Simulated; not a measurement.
# Te_S (+1) in a 54-atom cell of ZnS (F-43m), part 2 of 2

Wanted: the geometry of Te_S at charge +1 in ZnS (F-43m), and the states that it brings. We take a cell of 54 host atoms with 1 S taken out and 1 Te put in.

Plane-wave PAW DFT, r2SCAN; relaxation and single points of a defect supercell at fixed charge in a uniform background.

So far: The starting structure; Geometry, r2SCAN.

## (3) Single point on the relaxed structure

Level of this step: plane-wave PAW DFT, r2SCAN; single point of a charged defect supercell on the structure relaxed with r2SCAN; PAW set soft_1.

The relaxed structure is kept and the sampling changed to a 2×2×2 shifted mesh. This run also reports how far each state near the gap is spread, and the spin density at the nuclei.

The sampling is now a 2×2×2 shifted mesh.

qp1_M1.point/input.yaml

```yaml
crystal:
  checkpoint: "../qp1_M1.relax.run"
  host: checkpoint
total_charge: 1
basis:
  ecutwfc: 500
  xc_grid: 2
hamiltonian:
  xc: r2scan
  pseudopotentials: { kind: paw, paw: { folder: soft_1 } }
kpoints:
  mp_grid: { grid: [2, 2, 2], shift: [0.5, 0.5, 0.5] }
magnetization:
  spin_polarized: true
  initial_magnetization: 1
  spin_locking: { lock_magnetization: hard }
scf:
  occupations: { method: fermi_dirac, width: 0.01 }
  max_iter: 60
output:
  forces: true
  eigenvalues: true
  charged_corrections:
    epsilon: 6.09
    static_epsilon: 9.21
    defect_position: [0.25, 0.583333, 0.583333]
  eigenstates: { localisation: true }
  populations: true
  efg: {}
  band_densities: [{ bands: [v1, v1] }, { bands: [c1, c1] }]
  write_density: true
  write_potential: true
  volumetric_format: npy
checkpoint:
  read: "../qp1_M1.relax.run"
  write: "../qp1_M1.point.run"
  compress: false
  write_wavefunctions: false
  write_every: 100000
```

The run is started by

```bash
> dft run input.yaml --threads 8 --pin off --max-ram 15073MiB --backend cpu --events-out ev --progress --plain --runs-dir out
```

Numbers of over 12 decimals in the logs are rounded to 6 here.

Log:

```text
[...]
crystal.checkpoint: the structure is that of <dir>, a `relax` run, at its step 6: its result, under r2scan at a charge of 1 e; 54 atoms read, 0 with a starting moment; crystal.structure_sha256 for this input is
Te: output.efg is read without spin–orbit coupling, which moves field gradients at and beside such atoms by some per cent and up to a factor of two; PAW files take it under magnetization.noncollinear and magnetization.spin_orbit
[...]
Crystal: 54 atoms, lattice volume = 1057.178 Å³
Basis set: ecut = 500 eV, 26813 PW (Γ), exchange–correlation on 180×180×180 points (8 copies of the dense FFT grid, shifted against one another)
Bands: 302, of which v1, the nominal top of the filled ones, is band 248 counted from 1 (247 counted from 0)
Symmetry: 1 space group operations
[...]
k-points: 4 of 8 (time reversal used)
[...]
Stability of the state it starts from, as read at its close in the collinear treatment: not read, because the mixer in use, unlike msr1, does not test its closes by its own steps (another_mixer); its run was given moments
Starting moments: Σ|m| = 1 μB on 54 of 54 sites; this step starts from the density that it was given
[...]
SCF iter   1: F=—  HF=-120396.736153 eV  |F-HF|=—  |Δ(HF+E_count)|=         —  Δρ=1.76e-3 (↑1.07e-3 ↓1.76e-3)  dr2=9.65e-2  dr2_τ=8.32e-4  dr2_m=4.75e-3  M=1.000 μB ∫|m|=1.132 μB  β_m=1.20  ethr=1.90e-5  ⟨swp⟩=14.2  Hψ=22708  notcnv=0  defer=52
[...]
spin=Collinear: Kerker preconditioning applied to the charge; magnetization (m = ρ↑ − ρ↓) channel mixes plain (no charge-response kernel on spin).
SCF iter   2: F=—  HF=-120396.742438 eV  |F-HF|=—  |Δ(HF+E_count)|=   6.28e-3  Δρ=1.19e-3 (↑9.43e-4 ↓1.19e-3)  dr2=7.66e-2  dr2_τ=7.43e-5  dr2_m=4.28e-4  M=1.000 μB ∫|m|=1.126 μB  β_m=1.20  ethr=1.90e-5  ⟨swp⟩=5.0  Hψ=5729  notcnv=0  defer=84  κ⁻¹=1.0e0(r=1)
[...]
SCF iter  15: F=-120396.730073 eV  HF=-120396.730073 eV  |F-HF|=2.12e-9  |Δ(HF+E_count)|=   1.89e-9  Δρ=5.15e-7 (↑4.79e-7 ↓5.15e-7)  dr2=1.17e-8  dr2_τ=6.37e-11  dr2_m=2.36e-10  M=1.000 μB ∫|m|=1.124 μB  ethr=5.59e-12  ⟨swp⟩=8.0  Hψ=15016  notcnv=0
SCF 1 converged in 15 iterations: F = -120396.730073 eV  dr2 = 1.17e-8
[...]
this state was not tested for a lower state beside it, because the mixer in use, unlike msr1, does not test its closes by its own steps (another_mixer; see scf.mixing.algorithm and scf.lower_state_search)
SCF converged after 15 iterations
Magnetization: 1.0000 μB (248.0000 up, 247.0000 down)
Absolute magnetization: 1.1297 μB (∫|ρ↑−ρ↓|, with the PAW one-centre terms)
[...]
Per-site moments (μB) at R_I (Å): [(0.00114862, 0.958121), (0.011592, 0.957761), (0.00197833, 0.953867), [... 51 left out ...]
Free energy (F): -120396.730073 eV
[...]
Internal energy: -120396.726786 eV  (E = F + TS)
E sigma→0 (E₀):  -120396.728429 eV
Entropy (-TS):   -0.003286 eV (-0.061 meV/atom)
Fermi energy:    5.791458 (↑ 7.387162, ↓ 5.778628) eV
[...]
--- Forces (eV/Å), atoms counted from 1 ---
  atom   1  Zn     0.02879359     0.02412228     0.02581512
  atom   2  S     -0.00348992    -0.01824921    -0.02309651
  [... 1 atom left out ...]
  atom   4  S     -0.04667122    -0.02753183    -0.02107458
  [... 1 atom left out ...]
  atom   6  S     -0.06223706     0.00461788    -0.04635430
  [... 1 atom left out ...]
  atom   8  S     -0.05284243    -0.03209322    -0.02610069
  [... 1 atom left out ...]
  atom  10  Te    -0.15505510     0.03332963     0.07790293
  [... 3 atoms left out ...]
  atom  14  S     -0.05676781    -0.06591040     0.01694917
  [... 2 atoms left out ...]
  atom  17  Zn     0.12006105    -0.04136416    -0.07567630
  [... 11 atoms left out ...]
  atom  29  Zn     0.13887416     0.01630270    -0.04098645
  [... 3 atoms left out ...]
  atom  33  Zn     0.14641286    -0.00420536    -0.01007057
  [... 1 atom left out ...]
  atom  35  Zn     0.04722285     0.00565107     0.00716839
  [... 12 atoms left out ...]
  atom  48  S     -0.08815571    -0.02359276     0.04212683
  [... 6 atoms left out ...]
  max |Σ_I F_I| component: 9.54e-4 eV/Å
--- PAW observables at the nuclei: V_zz in 10²¹ V/m², potentials from the cell's mean, atoms counted from 1 ---
  [... 6 lines on atoms farther from the defect left out ...]
  atom   4  S  V_zz =    +1.225109   η = 0.7455   by run symmetry: allowed
            electrostatic potential = -1632.887143 V   contact ρ = 19865.801024 e/Å³   contact ρ_s (e/Å³): all electrons +0.047345, valence +0.041310
  [... 2 lines on atoms farther from the defect left out ...]
  atom   6  S  V_zz =    -1.234985   η = 0.7443   by run symmetry: allowed
[...]
atom   8  S  V_zz =    +1.224952   η = 0.5345   by run symmetry: allowed
[...]
atom  10  Te V_zz =   -17.289605   η = 0.7009   by run symmetry: allowed
[...]
atom  14  S  V_zz =    -1.275649   η = 0.7034   by run symmetry: allowed
[...]
atom  17  Zn V_zz =    +2.682512   η = 0.5652   by run symmetry: allowed
[...]
atom  29  Zn V_zz =    +4.004466   η = 0.4983   by run symmetry: allowed
[...]
atom  33  Zn V_zz =    +4.571295   η = 0.3889   by run symmetry: allowed
[...]
atom  35  Zn V_zz =    +1.482990   η = 0.2529   by run symmetry: allowed
[...]
atom  48  S  V_zz =    -0.880559   η = 0.5235   by run symmetry: allowed
[...]
--- Charged-cell corrections in eV (Makov–Payne, q = +1.000 e, ε = 6.090 of the electrons, 9.210 with the ions) ---
[...]
E_corr1          = +0.335193  (monopole, q²α_M/2εL)
  F Makov-Payne    = n/a  (the rows are of the electrons' constant alone; dft place-levels tells what screens the charge)
[...]
--- Band table (eV; the first three rows and the last of 8) ---
[...]
[... further k-points left out ...]
--- Löwdin populations: 54 sites ---
  site symbol       q [e]    m [muB]
     0     Zn     10.6702     0.0002
     1      S      7.1173     0.0177
  [... 1 atom left out ...]
     3      S      7.1083     0.0279
  [... 1 atom left out ...]
     5      S      7.0885     0.0734
  [... 1 atom left out ...]
     7      S      7.1061     0.0323
  [... 1 atom left out ...]
     9     Te     16.8433     0.3022
  [... 3 atoms left out ...]
    13      S      7.0883     0.0733
  [... 2 atoms left out ...]
    16     Zn     10.6898     0.0016
  [... 11 atoms left out ...]
    28     Zn     10.6896     0.0019
  [... 3 atoms left out ...]
    32     Zn     10.6897     0.0022
  [... 1 atom left out ...]
    34     Zn     10.6892     0.0004
  [... 12 atoms left out ...]
    47      S      7.0941     0.0587
  [... 6 atoms left out ...]
  spilling = 0.010354 (of n_electrons = 495.000000)
--- Band densities, each state counted as filled ---
  window                                       electrons  max residual (eV)  cut levels
  bands: [v1, v1]                    1.000000 + 1.000000             2.0e-4           0
  bands: [c1, c1]                    1.000000 + 1.000000             3.3e-4           0
```

Run time: 5.9 min. Hardware: 8 threads of Arm Neoverse V1, shared host; peak memory 13 GiB; 40 min of CPU time.

Under r2SCAN at a 2×2×2 shifted mesh the largest force component on this structure is 0.16 eV/Å, so it isn't at rest in these settings.

States next to the filling edge at the first k-point, on the run's own zero (eigenstates.tsv). The participation number counts the atoms that a state is spread over, of 54; bands count from 0.

```
spin  band  energy (eV)  occupation  participation  largest share on  share
down   240        5.140        1.00           33.5               S38   0.06
down   241        5.209        1.00           36.0               S20   0.05
down   242        5.214        1.00           36.3               S42   0.05
down   243        5.454        1.00           11.2              Te10   0.24
down   244        5.482        1.00           27.9              Te10   0.11
down   245        5.507        1.00           29.6              Te10   0.09
down   246        5.892        0.00           18.6              Te10   0.17
down   247        5.953        0.00           13.8              Te10   0.21
down   248        8.977        0.00           52.4              Zn39   0.02
down   249        9.666        0.00           51.0              Zn35   0.04
down   250        9.810        0.00           48.5              Zn45   0.04
  up   242        5.173        1.00           35.5               S20   0.05
  up   243        5.408        1.00           21.8              Te10   0.16
  up   244        5.417        1.00           18.2              Te10   0.19
  up   245        5.420        1.00           24.8              Te10   0.14
  up   246        5.795        1.00           27.9              Te10   0.12
  up   247        5.804        1.00           25.8              Te10   0.13
  up   248        8.967        0.00           52.4              Zn45   0.02
  up   249        9.666        0.00           50.9              Zn35   0.04
  up   250        9.805        0.00           48.5              Zn45   0.04
  up   251        9.943        0.00           42.3              Zn33   0.06
  up   252        9.953        0.00           47.0              Zn29   0.05
```

Löwdin populations of the atoms near the centre, and their excess over far atoms of the same element, which can also hold differences between inequivalent host sites (the log counts sites from 0):

```
atom  distance from the centre (Å)  electrons  excess
Te10                          0.01     16.843       -
Zn35                          2.56     10.689   0.019
Zn17                          2.56     10.690   0.020
Zn29                          2.59     10.690   0.020
Zn33                          2.61     10.690   0.020
  S6                          3.82      7.089  -0.030
 S14                          3.83      7.088  -0.030
 S48                          3.85      7.094  -0.024
```

The largest moments in the atoms' spheres: Te10 0.12, S6 0.05, S14 0.05, S48 0.04, S26 0.04, S52 0.03 μB.

Contact couplings A = (2/3) μ0 ge μB gN μN ρs / (2S h), for each element's most abundant magnetic isotope:

```
atom  isotope  distance from the centre (Å)  contact spin density (e/Å³)  A (MHz)
Te10    125Te                          0.01                        0.366    -77.1
Zn33     67Zn                          2.61                       -0.376    -15.6
Zn29     67Zn                          2.59                       -0.344    -14.3
Zn17     67Zn                          2.56                       -0.315    -13.1
Zn35     67Zn                          2.56                       -0.244    -10.1
Zn19     67Zn                          5.87                       -0.211     -8.8
  S6      33S                          3.82                        0.150      7.7
 S14      33S                          3.83                        0.150      7.6
Zn49     67Zn                          5.87                       -0.173     -7.2
Zn41     67Zn                          5.87                       -0.144     -6.0
```

Spin density in the ac plane at fractional y = 0.583, through the centre, with atoms of S and Te within 0.45 Å of it.

Ten even steps from '0' (-0.14 × 1e-2 e/Å³) to '9' (3.05 × 1e-2 e/Å³), each cell a mean:
```
00000133210000011210000001487200
10000000000000001100000000133012
31000001221000000001110000000267
31000001232100000001210000000267
10000000011100000000000000000012
00001110000000000000000000000000
00024542100000000000000000000000
00137996300000001100000000110000
00025766200000012210000001221000
00012328811100001210110000132011
10000001774420000001221000011023
10000002479841000000121000000012
00000001479742000000000000000000
00000000123321000000000000000000
00000000000000000000000000000000
00000121000000013320000000111000
00000134210000026851000000122100
00000011110000013530110000011000
10000001210000000003751000000011
10000002442000000004873100000012
00000000122100000001332100000000
00000000000000000000000000000000
00000010000000000000000001111000
00000122100000001100000001453100
```
Columns run along a (11.4 Å), rows up along c (11.4 Å). Atoms in or near the plane, at fractional coordinates: S at (0.25, 0.25), Te at (0.25, 0.58), S at (0.25, 0.92), S at (0.59, 0.25), S at (0.59, 0.58), S at (0.58, 0.92), S at (0.92, 0.25), S at (0.91, 0.58), S at (0.91, 0.92).

Valence density in the ac plane at fractional y = 0.583, through the centre, with atoms of S and Te within 0.45 Å of it. It is the smooth field of the valence electrons, not physical close to the nuclei.

Values in e/Å³, 13 rows by 16 columns, each cell a mean:
```
 0  0  1  1  1  0  0  0  1  1  1  0  0  1  1  1
 0  0  0  1  1  1  0  0  1  1  1  0  0  0  1  1
 0  0  0  0  0  0  0  0  0  0  0  0  0  0  0  0
 0  0  0  0  0  0  0  0  0  0  0  0  0  0  0  0
 0  0  1  4  2  0  0  0  1  1  1  0  0  1  1  1
 0  0  0  6 10  1  0  0  1  1  1  0  0  1  1  1
 0  0  0  0  1  1  0  0  0  1  1  0  0  0  0  1
 0  0  0  0  0  0  0  0  0  0  0  0  0  0  0  0
 0  0  0  1  0  0  0  0  1  1  0  0  0  1  1  0
 0  0  0  1  1  1  0  0  1  1  1  0  0  1  1  1
 0  0  0  1  1  1  0  0  0  1  1  0  0  0  1  1
 0  0  0  0  0  0  0  0  0  0  0  0  0  0  0  0
 1  0  0  0  0  0  0  0  0  0  0  0  0  0  0  0
```
Columns run along a (11.4 Å), rows up along c (11.4 Å). Atoms in or near the plane, at fractional coordinates: S at (0.25, 0.25), Te at (0.25, 0.58), S at (0.25, 0.92), S at (0.59, 0.25), S at (0.59, 0.58), S at (0.58, 0.92), S at (0.92, 0.25), S at (0.91, 0.58), S at (0.91, 0.92).

Electrostatic potential energy in the ac plane at fractional y = 0.583, through the centre, with atoms of S and Te within 0.45 Å of it. With pseudopotentials it is smooth inside the atoms' cores, unlike the true potential.

Ten even steps from '0' (-35 eV) to '9' (11 eV), each cell a mean:
```
87788610158877884013787788720148
89999711105899985011279999820104
79999961003899998300058999972001
79999997545899999863368999998544
99999999988899999998889999999988
89999999998889999999888999999988
67899889997668999999755799999986
66888644688767888778864578877887
88887325347888885113787788720258
89998449953899995011179999720104
79999735872589998410048999961001
79999985322689999863358999997434
89999999877899999998889999999988
88999999998899999999888999999988
56899999998789999999855789999987
54689877887557898778864578877888
87788621368766885113787788730158
89999601116888885011179999830103
79999840003899998400048999972000
79999996325899999863258999998534
89999999888899999998889999999988
88999999988899999999888999999998
55899999986568999999755799999987
54688877887447888778864588876888
```
Columns run along a (11.4 Å; values clipped at the 3rd and 97th percentile), rows up along c (11.4 Å). Atoms in or near the plane, at fractional coordinates: S at (0.25, 0.25), Te at (0.25, 0.58), S at (0.25, 0.92), S at (0.59, 0.25), S at (0.59, 0.58), S at (0.58, 0.92), S at (0.92, 0.25), S at (0.91, 0.58), S at (0.91, 0.92).

From the caveats of place-levels on the r2SCAN run of this state at a 2×2×2 shifted mesh, each cut to its opening words:

- charge +1 (1 μB): it parts from the run at its places by a charge that spreads by about 2.2 Å along one vector (1.6 Å or more is wide), by its potential at epsilon 6.09, taken [...]
- charge +1 (1 μB): a band-filling correction moves a carrier to the host's band edge, which changes its energy by -0.067 eV
- charge +1 (1 μB): its moments are held at its close (magnetization.spin_locking), by a field of 0.013 eV a Bohr magneton, and its energy and levels are of the state that this [...]
- charge +1 (1 μB): flagged: stability check not made

## (4) Outcome

```json
{
 "charge": "+1",
 "total moment": "1.00 μB, locked in the input",
 "energy gained in the first finished relaxation of this state as set up": "1.67 eV, from the randomly displaced start",
 "largest displacement from the ideal sites": "0.27 Å",
 "neighbours of Te10": "Zn 2.55, Zn 2.56, Zn 2.59, Zn 2.61, S 3.82, S 3.83, S 3.85, S 3.85, S 3.85, S 3.86, S 3.86, S 3.86, S 3.86, S 3.86 Å",
 "move of Te10 off its site": "0.01 Å",
 "states at the filling edge": "filled in part",
 "largest moment in an atom's sphere": "0.12 μB on Te10"
}
```

**Reading.** At charge +1 the cell relaxes by 1.67 eV from its start (a figure that depends in part on that start) in its first finished relaxation; after the last one (r2SCAN) atoms stand up to 0.27 Å from the ideal sites. place-levels (r2SCAN) holds charge +1 at 1 μB, and puts (+1/0) at 0.00 eV (with band filling) above the valence top, with a gap of 2.70 eV. The energy fell by 1.668 eV from the randomly displaced start; against the sites as typed, Zn33 ends farthest off, by 0.27 Å, once the mean shift is taken out. Against a neutral run at the same places, place-levels reads the difference in charge as wide (2.16 Å where it is widest against the cell, wide from 1.62 Å); the carrier so read can be that of either run. Under r2SCAN at a 2×2×2 shifted mesh, some levels at the filling edge are filled in part, under a smearing of 0.01 eV. Under r2SCAN at a 2×2×2 shifted mesh, the place-levels run that reads this state adds a band-filling term of -0.07 eV, which it does where it finds carriers beyond a band edge of the host. Under r2SCAN the spin or a carrier reads as spread out; as far as it is, those hyperfine couplings shrink as the cell grows and aren't those of a centre alone. What this leaves open: r2SCAN makes the gap too small and tends to spread out bound carriers; spin–orbit coupling, which can matter with heavy atoms, is left out; force components of up to 0.16 eV/Å remain in a run at the final settings.

[Logs are printed without paths, hosts, clocks, repeated set-up lines and the standing remarks that a program may print on its own settings, such as how far it seeks lower states.]

[Hosts, paths, dates, database ids (printed as entryN), source tags and the programs' standing remarks are cut or masked in the printed files.]

[A defect's name tells the site on which it was built; relaxed atoms can leave that site.]

[For some hosts the program warned that the k-mesh of the response run may be too coarse for force constants and the static dielectric constant; such warnings are not shown here.]
